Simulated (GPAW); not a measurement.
## A GW run on BaO2 (Cmmm) in GPAW, with inputs changed

Aim: change inputs of a GW run on BaO2 (Cmmm) and see what moves.

Calculated with GPAW 26.7.0; LDA and many-body steps on it, plane waves.

### 1. Starting point

The structure is orthorhombic, space group Cmmm (No. 65). Conventional cell: a = 3.875 Å, b = 7.921 Å, c = 3.664 Å, α = 90.00°, β = 90.00°, γ = 90.00°. Ba has 8 O at 2.77 Å nearest. Nearest to O lie 1 O at 1.52 Å and 4 Ba at 2.77 Å. Farther neighbours and most contacts between anions are not listed.

As a file:

```cif
data_structure
_symmetry_space_group_name_H-M 'Cmmm'
_symmetry_Int_Tables_number 65
_cell_length_a 3.8754
_cell_length_b 7.9209
_cell_length_c 3.6637
_cell_angle_alpha 90.000
_cell_angle_beta 90.000
_cell_angle_gamma 90.000
_cell_volume 112.47
loop_
_atom_site_label
_atom_site_type_symbol
_atom_site_symmetry_multiplicity
_atom_site_Wyckoff_symbol
_atom_site_fract_x
_atom_site_fract_y
_atom_site_fract_z
_atom_site_occupancy
Ba1 Ba 2 a 0.00000 0.00000 0.00000 1
O1 O 4 j 0.50000 0.09615 0.50000 1
```

The cell and positions are those that the Materials Project relaxed with its own functionals (PBE, PBE+U or r2SCAN), kept fixed. Spin-orbit coupling is left out unless a step names it.

### 2. Base

This step: GPAW 26.7.0; G0W0 on LDA, plane waves, PAW.

Now the one-shot GW correction: screening in the RPA, then the self-energy of the levels asked for.

Input file run.py:

```python
import json
import numpy as np
from gpaw.mpi import world
from gpaw.response.g0w0 import G0W0

gw = G0W0('full.gpw',
    filename='gw',
    kpts=[0, 20],
    bands=(9, 13),
    ecut=48,
    nbands=42,
    integrate_gamma='WS',
    ppa=True)
gw.calculate()
res = {mode: {k: v for k, v in r.items() if k != 'sigma_eskwn'}
       for mode, r in gw.all_results.items()}

if world.rank == 0:
    with open('result.json', 'w') as f:
        json.dump(res, f, default=lambda x: x.tolist())
```

Launch:

```bash
$ mpirun -n 4 gpaw python run.py
```

Numbers of over 12 decimals in the logs are rounded to 6 here.

What it wrote:

```text
Using integrator: PointIntegrator
FrequencyGridDescriptor(from 0.000+0.000j to 0.000+27.211j eV, 2 points)
Nonperiodic BCs:  [False False False]
Using integrator: PointIntegrator
FrequencyGridDescriptor(from 0.000+0.000j to 0.000+27.211j eV, 2 points)
Nonperiodic BCs:  [False False False]
  ___  _ _ _
 |   || | | |
 | | || | | |
 |__ ||_____|
 |___|

BZ k-points: Symmetries present (total): 8

  [... matrices ...]
64 k-points: 4 x 4 x 4 Monkhorst-Pack grid + [1/8,1/8,1/8]
21 k-points in the irreducible part of the Brillouin zone
       k-points in crystal coordinates                weights
   0:     0.00000000    0.00000000    0.00000000          1/64
   1:     0.00000000    0.00000000    0.25000000          2/64
   2:     0.00000000    0.00000000    0.50000000          1/64
   3:     0.25000000   -0.25000000    0.00000000          2/64
   4:     0.25000000   -0.25000000    0.25000000          4/64
   5:     0.25000000   -0.25000000    0.50000000          2/64
   6:     0.25000000    0.00000000    0.00000000          4/64
   7:     0.25000000    0.00000000    0.25000000          8/64
   8:     0.25000000    0.00000000    0.50000000          4/64
   9:     0.25000000    0.25000000    0.00000000          2/64
          ...
  20:     0.50000000    0.50000000    0.50000000          1/64

Distributing spins, k-points and bands (1 x 2 x 4) over 4 processes
Number of blocks: 1

Quasi particle states:
k-points (IBZ indices): [0, 20]
Band range: (9, 13)
  [... matrices ...]
Computational parameters:
Plane wave cut-off: 48 eV
Number of bands: 42
Coulomb cutoff: None
Broadening: 0.1 eV

fxc modes: GW
Kernel: RPA
Using Godby-Needs plasmon-pole approximation:
  Fitting energy: i*E0, E0 = 1.000 Hartree
Summing all q:

Calculating screened Coulomb potential
No Coulomb truncation
FrequencyGridDescriptor(from 0.000+0.000j to 0.000+27.211j eV, 2 points)
Removing empty qpoint cache files...

Calculating chi0 body with:
    Ground state adapter containing:
    Number of spins: 1
    Number of kpoints: 64
    Number of irreducible kpoints: 21
    Number of completely occupied states: 11
    Number of partially occupied states: 11
    Occupied states memory: 2.202988 M / cpu

    Linear response parametrization:
    q_c: [0.0, 0.0, 0.0]
    Number of frequency points: 2
    Planewave cutoff: 48.0
    Number of bands: 42
    Number of planewaves: 39
    Broadening (eta): 1e-06
    comm.size: 4
    kncomm.size: 4
    blockcomm.size: 1

    Memory estimate of potentially large arrays:
        chi0_wGG: 0.046417 M / cpu
Integrating chi0 body.

Symmetries of q_c:
    Direct symmetries (Uq -> q): 8
    Indirect symmetries (TUq -> q): 0
In total 8 allowed symmetries.

  [... matrices ...]
21 groups of equivalent kpoints. 67.1875% reduction.

Integral kind: response function
Integrating chi0 head and wings.

Symmetries of q_c:
    Direct symmetries (Uq -> q): 8
    Indirect symmetries (TUq -> q): 0
In total 8 allowed symmetries.

  [... matrices ...]
21 groups of equivalent kpoints. 67.1875% reduction.

Integral kind: response function wings

Calculating chi0 body with:
    Ground state adapter containing:
    Number of spins: 1
    Number of kpoints: 64
    Number of irreducible kpoints: 21
    Number of completely occupied states: 11
    Number of partially occupied states: 11
    Occupied states memory: 2.202988 M / cpu

[... the further q-points ...]

Results:
f:      Occupation numbers
eps:     KS-eigenvalues [eV]
vxc:     KS vxc [eV]
exx:     Exact exchange [eV]
sigma:   Self-energies [eV]
dsigma:  Self-energy derivatives
Z:       Renormalization factors
qp:      QP-energies [eV]

k-point 0 (0): (0.000, 0.000, 0.000)                GW
band       f     eps     vxc     exx   sigma  dsigma       Z      qp
                                                                   GW
   9   1.000   4.626 -18.912 -24.420   4.681  -0.289   0.776   3.985
  10   1.000   5.408 -20.695 -26.125   4.801  -0.282   0.780   4.917
  11   0.000   7.746 -10.736  -5.604  -3.309  -0.165   0.858   9.311
  12   0.000   9.043 -11.786  -6.547  -3.432  -0.178   0.849  10.577

k-point 1 (20): (0.500, 0.500, 0.500)                GW
band       f     eps     vxc     exx   sigma  dsigma       Z      qp
                                                                   GW
   9   1.000   4.989 -19.695 -25.019   4.576  -0.275   0.784   4.403
  10   1.000   5.565 -20.994 -26.430   4.853  -0.283   0.779   5.110
  11   0.000   8.053 -15.455  -9.805  -3.409  -0.213   0.824   9.900
  12   0.000  11.078 -17.673 -10.655  -3.815  -0.209   0.827  13.727
```

Run time: 43 s. Hardware: 4 MPI ranks of Arm Neoverse N1, shared host; peak memory 1.4 GiB.

Numbers from this step:

```yaml
g0w0_gap_on_the_points_computed: 4.201 eV
least_direct_g0w0_gap_on_the_computed_points: 4.394 eV
z_at_the_valence_top: 0.7792
z_at_the_conduction_bottom: 0.8584
starting_gap_on_the_mesh: 2.181 eV
k_of_the_valence_top: 0.5, 0.5, 0.5
k_of_the_conduction_bottom: 0, 0, 0
```

The gap on the mesh goes from 2.18 eV to 4.20 eV, a correction of +2.02 eV.

### 3. Treatment of q = 0

run.py, as its differences from that of step 2:

```diff
@@ -9,5 +9,5 @@
     bands=(9, 13),
-    ecut=48,
-    nbands=42,
-    integrate_gamma='WS',
+    ecut=64,
+    nbands=65,
+    integrate_gamma='reciprocal',
     ppa=True)
```

Launch:

```bash
$ mpirun -n 4 gpaw python run.py
```

What it wrote:

```text
Using integrator: PointIntegrator
FrequencyGridDescriptor(from 0.000+0.000j to 0.000+27.211j eV, 2 points)
Nonperiodic BCs:  [False False False]
Using integrator: PointIntegrator
FrequencyGridDescriptor(from 0.000+0.000j to 0.000+27.211j eV, 2 points)
Nonperiodic BCs:  [False False False]
  ___  _ _ _
 |   || | | |
 | | || | | |
 |__ ||_____|
 |___|

BZ k-points: Symmetries present (total): 8

  [... matrices ...]
64 k-points: 4 x 4 x 4 Monkhorst-Pack grid + [1/8,1/8,1/8]
21 k-points in the irreducible part of the Brillouin zone
       k-points in crystal coordinates                weights
   0:     0.00000000    0.00000000    0.00000000          1/64
   1:     0.00000000    0.00000000    0.25000000          2/64
   2:     0.00000000    0.00000000    0.50000000          1/64
[...]
9:     0.25000000    0.25000000    0.00000000          2/64
          ...
  20:     0.50000000    0.50000000    0.50000000          1/64

Distributing spins, k-points and bands (1 x 2 x 4) over 4 processes
Number of blocks: 1

Quasi particle states:
k-points (IBZ indices): [0, 20]
Band range: (9, 13)
  [... matrices ...]
Computational parameters:
Plane wave cut-off: 64 eV
Number of bands: 65
Coulomb cutoff: None
Broadening: 0.1 eV

fxc modes: GW
Kernel: RPA
Using Godby-Needs plasmon-pole approximation:
  Fitting energy: i*E0, E0 = 1.000 Hartree
Summing all q:

Calculating screened Coulomb potential
No Coulomb truncation
FrequencyGridDescriptor(from 0.000+0.000j to 0.000+27.211j eV, 2 points)
Removing empty qpoint cache files...

Calculating chi0 body with:
    Ground state adapter containing:
    Number of spins: 1
    Number of kpoints: 64
    Number of irreducible kpoints: 21
    Number of completely occupied states: 11
    Number of partially occupied states: 11
[...]
q_c: [0.0, 0.0, 0.0]
    Number of frequency points: 2
    Planewave cutoff: 64.0
    Number of bands: 65
    Number of planewaves: 71
    Broadening (eta): 1e-06
    comm.size: 4
    kncomm.size: 4
    blockcomm.size: 1

    Memory estimate of potentially large arrays:
        chi0_wGG: 0.153839 M / cpu
Integrating chi0 body.

Symmetries of q_c:
    Direct symmetries (Uq -> q): 8
    Indirect symmetries (TUq -> q): 0
In total 8 allowed symmetries.

  [... matrices ...]
21 groups of equivalent kpoints. 67.1875% reduction.

Integral kind: response function
Integrating chi0 head and wings.

Symmetries of q_c:
    Direct symmetries (Uq -> q): 8
    Indirect symmetries (TUq -> q): 0
In total 8 allowed symmetries.

  [... matrices ...]
21 groups of equivalent kpoints. 67.1875% reduction.

Integral kind: response function wings

Calculating chi0 body with:
    Ground state adapter containing:
    Number of spins: 1
    Number of kpoints: 64
    Number of irreducible kpoints: 21
    Number of completely occupied states: 11
    Number of partially occupied states: 11
    Occupied states memory: 2.202988 M / cpu

[... the further q-points ...]

Results:
f:      Occupation numbers
eps:     KS-eigenvalues [eV]
vxc:     KS vxc [eV]
exx:     Exact exchange [eV]
sigma:   Self-energies [eV]
dsigma:  Self-energy derivatives
Z:       Renormalization factors
qp:      QP-energies [eV]

k-point 0 (0): (0.000, 0.000, 0.000)                GW
band       f     eps     vxc     exx   sigma  dsigma       Z      qp
                                                                   GW
   9   1.000   4.626 -18.912 -24.420   4.576  -0.286   0.777   3.901
  10   1.000   5.408 -20.695 -26.125   4.725  -0.284   0.779   4.859
  11   0.000   7.746 -10.736  -5.604  -3.469  -0.164   0.859   9.174
[...]
k-point 1 (20): (0.500, 0.500, 0.500)                GW
band       f     eps     vxc     exx   sigma  dsigma       Z      qp
                                                                   GW
[...]
11   0.000   8.053 -15.455  -9.805  -3.509  -0.213   0.824   9.818
  12   0.000  11.078 -17.673 -10.655  -4.040  -0.253   0.798  13.454
```

Elapsed: 64 s, on 4 MPI ranks; peak memory 1.4 GiB; 4.3 min of CPU time.

Numbers from this step:

| Item | Value |
| --- | --- |
| G0W0 gap on the points computed | 4.127 eV |
| least direct G0W0 gap on the computed points | 4.315 eV |
| Z at the valence top | 0.7786 |
| Z at the conduction bottom | 0.8590 |
| starting gap on the mesh | 2.181 eV |
| k of the valence top | 0.5, 0.5, 0.5 |
| k of the conduction bottom | 0, 0, 0 |

Against G0W0 in GPAW (4×4×4 mesh, 42 bands, screening to 48 eV, Godby-Needs plasmon pole), the gap moves by −0.074 eV.

### 4. Correction for sheets without truncation

run.py, as its differences from that of step 3:

```diff
@@ -11,4 +11,5 @@
     nbands=65,
-    integrate_gamma='reciprocal',
-    ppa=True)
+    integrate_gamma='sphere',
+    ppa=True,
+    q0_correction=True)
 gw.calculate()
```

Launch:

```bash
$ mpirun -n 4 gpaw python run.py
```

What it wrote:

```text
Using integrator: PointIntegrator
FrequencyGridDescriptor(from 0.000+0.000j to 0.000+27.211j eV, 2 points)
Nonperiodic BCs:  [False False False]
Using integrator: PointIntegrator
FrequencyGridDescriptor(from 0.000+0.000j to 0.000+27.211j eV, 2 points)
Nonperiodic BCs:  [False False False]

--- the script ended with ---
AssertionError
```

It took 13 s on 4 MPI ranks; peak memory 0.57 GiB.

The run stopped with an error after 13 s.

The fault put into this input: correction for sheets without truncation.

### 5. The runs together

Times are wall times on 4 MPI ranks of Arm Neoverse N1, shared host, good to a factor of about two.

```
               run   mesh  bands  screening cutoff (eV)  DFT gap (eV)  gap on the mesh (eV)  direct (eV)  time
              base  4×4×4     42                     48         2.181                 4.201        4.394  43 s
treatment of q = 0  4×4×4     65                     64         2.181                 4.127        4.315  64 s
```

### 6. Summary of results

| Item | Value |
| --- | --- |
| base | 4.201 eV |
| treatment of q = 0 | 4.127 eV |
| known limits | not at the basis limit; no spin-orbit coupling; coarse k mesh |

What this shows: Treatment of q = 0: −0.074 eV against base (keys changed: ecut_chi, nbands and integrate_gamma; the shift is their joint effect). Bands and cutoff are finite, so the gap is not at the basis limit. The miss can reach some tenths of an eV and take either sign; the mesh is an error of its own. These stock PAW sets were not made for GW. In the G0W0 runs levels were corrected at 2 k points alone, so a gap called «on the mesh» is the least over those, and an edge elsewhere would be missed. The 4×4×4 mesh is coarse for this cell, which bears on the long-range parts of exchange and screening. The many-body steps are scalar-relativistic: spin-orbit coupling is not in them.

[Paths, hosts, dates, memory and timing lines, banners, echoed tables and standing remarks are left out of the program output.]

[Logs are printed without paths, hosts, clocks, repeated set-up lines and the standing remarks that a program may print on its own settings, such as how far it seeks lower states.]

[Runs of the session that timed out or met a known fault of the program may be left out.]

[Hosts, paths, dates, database ids (printed as entryN), source tags and the programs' standing remarks are cut or masked in the printed files.]
